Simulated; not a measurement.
## Cost against accuracy in the optics of MgCl2 (model structure)

Aim: to see which settings the spectrum of MgCl2 (model structure) depends on, and what each costs. The structure is a model built here, which may or may not match a known phase.

Program: an electronic-structure code. Level of theory: DFT, PBE, plane-wave PAW, default files, scalar-relativistic, independent-particle optical response without local fields. Results are calculated unless marked as measured.

In doubt: masses and optical values from hybrid runs of this build are listed as unsure, which bears on optical spectra.

## 1. Set-up

The cell holds 3 atoms: 2 Cl and 1 Mg. Cell: a = 3.828 Å, b = 3.828 Å, c = 29.503 Å, α = 90.0°, β = 90.0°, γ = 60.2°. All Cd replaced by Mg in a single layer of CdCl2. Vacuum lies along c. The height across the vacuum is the one that the program set for its solve, not the one typed.

## 2. Relaxation

The structure was built or cut out here, so it is relaxed before any spectrum is computed.

This step: DFT, PBE, plane-wave PAW, default files, scalar-relativistic, relaxation.

Input file input.yaml:

```yaml
crystal:
  lattice:
    - [3.82796419, 0.0, 0.0]
    - [1.9011766, 3.32215699, 0.0]
    - [0.0, 0.0, 18.87396684]
  atoms:
    - { symbol: Cl, position: [0.0, 0.0, 0.57554503] }
    - { symbol: Cl, position: [0.33434183, 0.33098603, 0.42445497] }
    - { symbol: Mg, position: [0.66717091, 0.66549302, 0.5] }
  periodic: [true, true, false]
kpoints:
  mp_grid: { grid: [8, 8, 1] }
scf:
  occupations: { method: fermi_dirac, width: 0.05 }
hamiltonian:
  xc: pbe
  pseudopotentials: { kind: paw }
output:
  forces: true
  stress: true
relax:
  f_tol: 0.02
  max_steps: 50
  cell: {}
```

The run is started by

```
> dft run input.yaml --threads 4 --pin off --max-ram 8192MiB --backend cpu --events-out ev --progress --plain --runs-dir out
```

Numbers of over 12 decimals in the logs are rounded to 6 here.

Output:

```text
[...]
F+E_penalty+E_count = -4088.40673185 eV   max|allowed force component| = 1.243e-3 eV/Å   (the final SCF, on the basis selected at the relaxed cell)
  cell:  # Å, volume = 345.3454 Å³
    - [3.676306, 0.00673032, 0]
    - [1.831696, 3.187337, 0]
    - [0, 0, 29.503338]
  atoms:
    - { symbol: Cl, position: [0.000471062, -0.00120906, 0.366373] }
    - { symbol: Cl, position: [0.333871, 0.332195, 0.273350] }
    - { symbol: Mg, position: [0.667171, 0.665493, 0.319862] }
[key lines of the parts left out:]
SCF converged after 6 iterations
Free energy (F): -4088.406732 eV
Fermi energy:    -5.251469 eV
P = ½ c Tr σ = -0.0338 N/m
```

Run time: 5.2 s. Hardware: 4 threads of AMD EPYC 9R45, shared host; peak memory 0.74 GiB; 19 s of CPU time.

With the open boundary the program solves in a cell lengthened to 29.5 Å along the normal; volumes below are of that cell.

The steps of the relaxation:

```csv
step,energy less that of the first step (eV),largest force component (eV/Å),volume (Å³)
1,0.0000,0.6038,375.20
2,-0.0769,0.3244,367.68
3,-0.1121,0.0224,360.04
4,-0.1269,0.0165,348.83
5,-0.1280,0.0013,345.35
6*,-0.1280,0.0012,345.35
```

Relaxation steps marked * repeat the geometry before them on a plane-wave basis chosen anew for their cell, so energy and pressure can jump there.

Forces are held to the 2 operations that the run works with; a distortion that breaks them can't arise in this run.

```csv
cell as run,before,after,change
a (Å),3.828,3.676,-4.0 %
b (Å),3.828,3.676,-4.0 %
γ (°),60.22,60.01,-0.3 %
```

The atoms that moved most (Å, along periodic axes as changes of fractional coordinates times the final cell, across vacuum about the mean position):

```csv
atom,dx,dy,dz,length
Cl2,0.000,0.004,0.054,0.054
Cl1,0.000,-0.004,-0.054,0.054
```

Final coordinates:

```
Cl Mg
1.0
     3.67631    0.00673    0.00000
     1.83170    3.18734    0.00000
     0.00000    0.00000   29.50334
Cl Mg
2 1
Cartesian
  -0.0005 -0.0039 10.8092
  1.8359 1.0611 8.0647
  3.6717 2.1256 9.4370
```

The relaxation ends with a largest force component of 0.0012 eV/Å.

## 3. Spectrum

With the density converged, the vertical transitions are summed over the zone.

This step: DFT, PBE, plane-wave PAW, default files, scalar-relativistic, independent-particle optical response without local fields.

Input file input.yaml:

```yaml
crystal:
  lattice:
    - [3.6763063015, 0.0067303222, 0.0]
    - [1.8316960018, 3.1873374289, 0.0]
    - [0.0, 0.0, 17.74]
  atoms:
    - { symbol: Cl, position: [0.0004710623, -0.0012090596, 0.5773535801] }
    - { symbol: Cl, position: [0.3338707644, 0.332195093, 0.4226464199] }
    - { symbol: Mg, position: [0.6671709133, 0.6654930167, 0.5] }
kpoints:
  mp_grid: { grid: [8, 8, 1] }
scf:
  occupations: { method: fixed }
hamiltonian:
  xc: pbe
  pseudopotentials: { kind: paw }
output:
  optics:
    e_range: [0, 15]
    de: 0.05
    sigma: 0.1
    nscf_kmesh: { grid: [16, 16, 1] }
    bands: { spectra_wanted_up_to: 15 }
```

Output:

```text
[...]
Crystal: 3 atoms, lattice volume = 207.652 Å³
Basis set: ecut = 420 eV, 4075 PW (Γ)
Bands: 16, of which v1, the nominal top of the filled ones, is band 12 counted from 1 (11 counted from 0)
[...]
k-points: 34 of 64
[...]
SCF 1 converged in 8 iterations: F = -4088.406755 eV  dr2 = 1.29e-12
[...]
SCF converged after 8 iterations
Free energy (F): -4088.406755 eV
[...]
Fermi energy:    -5.019049 eV
[...]
(head of the table of spectra)
# eps_inf(xx yy zz) = 1.742738 1.742731 1.683136
# eps_inf_bands = all
# eps_inf_summed_bands(xx yy zz) = 1.730013 1.730006 1.670279
# eps_inf_completed(xx yy zz) = 1.742738 1.742731 1.683136
# k_sum = mesh_cells
# eps2_relative_error = 0.0007
# eps_inf_relative_error = 0.0041
# f_sum_n_eff(xx yy zz) = 13.096459 13.096141 13.056836 of n_electrons = 24.000000
# f_sum_n_eff_momentum_only(xx yy zz) = 16.922131 16.921296 16.874181
# n_bands = 45
# n_bands_set_by = photon_energy
# valid_up_to_ev = 19.700609
# evaluated_top_ev = 96.900000
# all_electron_strengths = true
# band_completion = completed
# lanczos_steps = 8
# wanted_up_to_ev = 15.000000
# change_inside_cells = 0.0004 (estimated)
```

The job ended after 16 s (4 threads; peak memory 1.9 GiB; 60 s of CPU time).

This step gave:

* static polarisability along x: 1.049 Å
* onset (0.5 % absorbance, or the direct gap if higher): 5.974 eV
* strongest absorbance peak: 11.08 eV
* peak absorbance: 20.32 %
* least direct gap on the mesh: 5.974 eV
* bands summed: 45
* spectra valid up to: 19.70 eV
* program's estimate of the k-sum error in Im epsilon: 0.07 %
* electrons in the f-sum: 13.10

The absorbance of the free sheet, E ∥ x or y has structure finer than the step of the table below, so its rows give means over 0.5 eV, whole bins alone (the curve runs from 0 to 15 eV). Peaks (eV: height): 8.40: 18.8, 9.85: 15.8, 11.10: 20.3, 13.80: 9.48.

Table of absorbance of the free sheet, E ∥ x or y by photon energy; means over each step:

| photon energy (eV) | absorbance of the free sheet, E ∥ x or y (%) |
| --- | --- |
| 5.5 | 1.0e-4 |
| 6.0 | 1.30 |
| 6.5 | 2.22 |
| 7.0 | 2.31 |
| 7.5 | 3.94 |
| 8.0 | 11.9 |
| 8.5 | 16.5 |
| 9.0 | 11.4 |
| 9.5 | 12.4 |
| 10.0 | 14.5 |
| 10.5 | 13.4 |
| 11.0 | 17.5 |
| 11.5 | 15.0 |
| 12.0 | 8.04 |
| 12.5 | 7.36 |
| 13.0 | 7.78 |
| 13.5 | 6.48 |
| 14.0 | 7.05 |
| 14.5 | 4.78 |

## 4. Coarser mesh, 8×8×1

A change of the response mesh tests the sum over the zone.

Changes to input.yaml since step 3:

```diff
@@ -21,3 +21,3 @@
     sigma: 0.1
-    nscf_kmesh: { grid: [16, 16, 1] }
+    nscf_kmesh: { grid: [8, 8, 1] }
     bands: { spectra_wanted_up_to: 15 }
```

Output:

```text
[...]
Crystal: 3 atoms, lattice volume = 207.652 Å³
Basis set: ecut = 420 eV, 4075 PW (Γ)
Bands: 16, of which v1, the nominal top of the filled ones, is band 12 counted from 1 (11 counted from 0)
[...]
k-points: 34 of 64
[...]
SCF 1 converged in 8 iterations: F = -4088.406755 eV  dr2 = 1.29e-12
[...]
SCF converged after 8 iterations
Free energy (F): -4088.406755 eV
[...]
Fermi energy:    -5.019049 eV
[...]
(head of the table of spectra)
# eps_inf(xx yy zz) = 1.742619 1.742581 1.683242
# eps_inf_bands = all
# eps_inf_summed_bands(xx yy zz) = 1.729930 1.729891 1.670235
# eps_inf_completed(xx yy zz) = 1.742619 1.742581 1.683242
# k_sum = mesh_cells
# eps2_relative_error = 0.0006
# eps_inf_relative_error = 0.0043
# f_sum_n_eff(xx yy zz) = 13.096457 13.095456 13.057223 of n_electrons = 24.000000
# f_sum_n_eff_momentum_only(xx yy zz) = 16.923781 16.921411 16.875233
# n_bands = 45
# n_bands_set_by = photon_energy
# valid_up_to_ev = 19.700609
# evaluated_top_ev = 97.100000
# all_electron_strengths = true
# band_completion = completed
# lanczos_steps = 8
# wanted_up_to_ev = 15.000000
# change_inside_cells = 0.0008 (estimated)
```

Run time: 6.1 s. Hardware: 4 threads; peak memory 1 GiB; 23 s of CPU time.

Read-outs, printed or worked out from the files:

| Property | Result |
| --- | --- |
| static polarisability along x | 1.048 Å |
| program's estimate of the k-sum error in Im epsilon | 0.06 % |

The absorbance of the free sheet has structure finer than the step of the table below, so its rows give means over 0.5 eV, whole bins alone (the curve runs from 0 to 15 eV). Peaks (eV: height): base run 8.40: 18.8, 9.85: 15.8, 11.10: 20.3, 13.80: 9.48; coarser mesh, 8×8×1 8.40: 18.8, 9.85: 15.8, 11.10: 20.3, 13.80: 9.47.

The runs together. The absorbance of the free sheet by photon energy; means over each step:

```
photon energy (eV)  base run (%)  coarser mesh, 8×8×1 (%)
               5.5        1.0e-4                   1.0e-4
               6.0          1.30                     1.30
               6.5          2.22                     2.22
               7.0          2.31                     2.31
               7.5          3.94                     3.93
               8.0          11.9                     11.9
               8.5          16.5                     16.5
               9.0          11.4                     11.4
               9.5          12.4                     12.4
              10.0          14.5                     14.5
              10.5          13.4                     13.4
              11.0          17.5                     17.5
              11.5          15.0                     15.0
              12.0          8.04                     8.04
              12.5          7.36                     7.36
              13.0          7.78                     7.78
              13.5          6.48                     6.48
              14.0          7.05                     7.05
              14.5          4.78                     4.78
```

The static polarisability stays at 1.05 Å, the least direct gap stays at 5.97 eV, the onset stays at 5.97 eV and the strongest peak stays at 11.1 eV, in 39 % of the base run's time.

## 5. Hybrid HSE06

With a share of exact exchange the empty bands move up; the electron-hole attraction is still left out at this level.

This step: DFT, HSE06, plane-wave PAW, default files, scalar-relativistic, independent-particle optical response without local fields.

Changes to input.yaml since step 4:

```diff
@@ -10,7 +10,8 @@
 kpoints:
-  mp_grid: { grid: [8, 8, 1] }
+  mp_grid: { grid: [5, 5, 1] }
 scf:
   occupations: { method: fixed }
+  n_extra_bands: 16
 hamiltonian:
-  xc: pbe
+  xc: hse06
   pseudopotentials: { kind: paw }
@@ -20,4 +21,4 @@
     de: 0.05
-    sigma: 0.1
+    sigma: 0.15
     nscf_kmesh: { grid: [8, 8, 1] }
-    bands: { spectra_wanted_up_to: 15 }
+    bands: scf
```

Output:

```text
[...]
Crystal: 3 atoms, lattice volume = 207.652 Å³
Basis set: ecut = 420 eV, 4075 PW (Γ)
Bands: 28, of which v1, the nominal top of the filled ones, is band 12 counted from 1 (11 counted from 0)
[...]
k-points: 13 of 25
[...]
SCF 3 converged in 7 iterations: F = -4090.238881 eV  dr2 = 1.10e-12
[...]
SCF 4 converged in 2 iterations: F = -4090.238881 eV  dr2 = 4.27e-12
[...]
Free energy (F): -4090.238881 eV
[...]
Fermi energy:    -5.987044 eV
[...]
(head of the table of spectra)
# eps_inf(xx yy zz) = 1.564616 1.564616 1.517625
# eps_inf_bands = summed_by_request
# eps_inf_summed_bands(xx yy zz) = 1.564616 1.564616 1.517625
# k_sum = mesh_points (a hybrid's exchange is known at the k-points alone)
# f_sum_n_eff(xx yy zz) = 12.009569 12.009324 11.733479 of n_electrons = 24.000000
# f_sum_n_eff_momentum_only(xx yy zz) = 11.945421 11.945136 11.692533
# n_bands = 28
# valid_up_to_ev = 12.733492
# loss_band_truncation_warned_of = loss_summed_bands_xx loss_summed_bands_yy loss_summed_bands_zz
# evaluated_top_ev = 96.150000
# all_electron_strengths = true
```

Elapsed: 9.5 min, on 4 threads; peak memory 2.8 GiB; 32 min of CPU time.

This step gave:

```
static polarisability along x : 0.7971 Å
least direct gap on the mesh  : 7.356 eV
bands summed                  : 28
spectra valid up to           : 12.73 eV
electrons in the f-sum        : 12.01
```

The sum runs over mesh points 0.25 Å⁻¹ apart with no interpolation, so peaks are partly noise of the mesh and static values carry its error.

The runs together. The absorbance of the free sheet by photon energy; read off at these points:

```csv
photon energy (eV),base run (%),hybrid HSE06 (%)
5.50,0,0
6.00,1.56,0
6.50,2.21,0
7.00,2.28,0.00669
7.50,4.04,0.806
8.00,12.5,3.33
8.40,18.8,1.61
8.50,17.3,0.625
9.00,10.7,6.35
9.50,11.8,16.7
9.85,15.8,15.3
10.00,15.4,13.7
10.50,14.0,16.5
11.00,19.1,10.6
11.10,20.3,11.6
11.35,18.6,19.6
11.50,14.9,15.7
12.00,7.96,16.1
12.50,7.84,19.2
13.00,8.68,-
13.50,5.95,-
13.80,9.48,-
14.00,6.56,-
14.50,4.93,-
15.00,3.76,-
```

The static polarisability goes from 1.05 to 0.797 Å and the least direct gap goes from 5.97 to 7.36 eV, at 37 times the base run's time. The lines are 0.15 eV wide here and 0.1 eV there, which moves peaks by itself. Part of this change is the error of a sum at mesh points without interpolation, not the method.

## 6. Cost and result

Times are for 4 threads of AMD EPYC 9R45, shared host. The series side by side:

```
no.                             run  static polarisability along x (Å)  least direct gap on the mesh (eV)     time  memory (GiB)
  1                        spectrum                              1.049                              5.974     16 s           1.9
  2             coarser mesh, 8×8×1                              1.048                              5.974    6.1 s           1.0
  3  hybrid HSE06 (k not converged)                             0.7971                              7.356  9.5 min           2.8
```

## 7. Results

```yaml
static_polarisability_along_x: 1.05 Å
onset_0p5_absorbance_or_the_direct_gap_if_higher: 5.97 eV
strongest_absorbance_peak: 11.1 eV
peak_absorbance: 20.3 %
```

In words: The static polarisability moves most in “hybrid HSE06” (-24 %, partly through the sum over k). It changes by under 1 % in “coarser mesh, 8×8×1”. Lines 0.1 eV wide carry a tail of absorption under the direct gap, past the threshold already at 5.91 eV. Across the runs of step 6 the static polarisability along x runs from 0.797 Å (hybrid HSE06 (k not converged)) to 1.05 Å (spectrum), while the wall time spans a factor of 93. Excitons and phonon-assisted transitions are missing, and so are local fields; PBE gaps are as a rule too small, which pulls the onset down and the polarisability up. In the base run ε includes the program's bounded estimate of what the bands above those summed add. In the base run the cell is 17.7 Å high, and the in-plane polarisability is (ε − 1) times that height over 4π; a run in another cell uses its own height.

[Logs are printed without paths, hosts, clocks, repeated set-up lines and the standing remarks that a program may print on its own settings, such as how far it seeks lower states.]

[Hosts, paths, dates, database ids (printed as entryN), source tags and the programs' standing remarks are cut or masked in the printed files.]
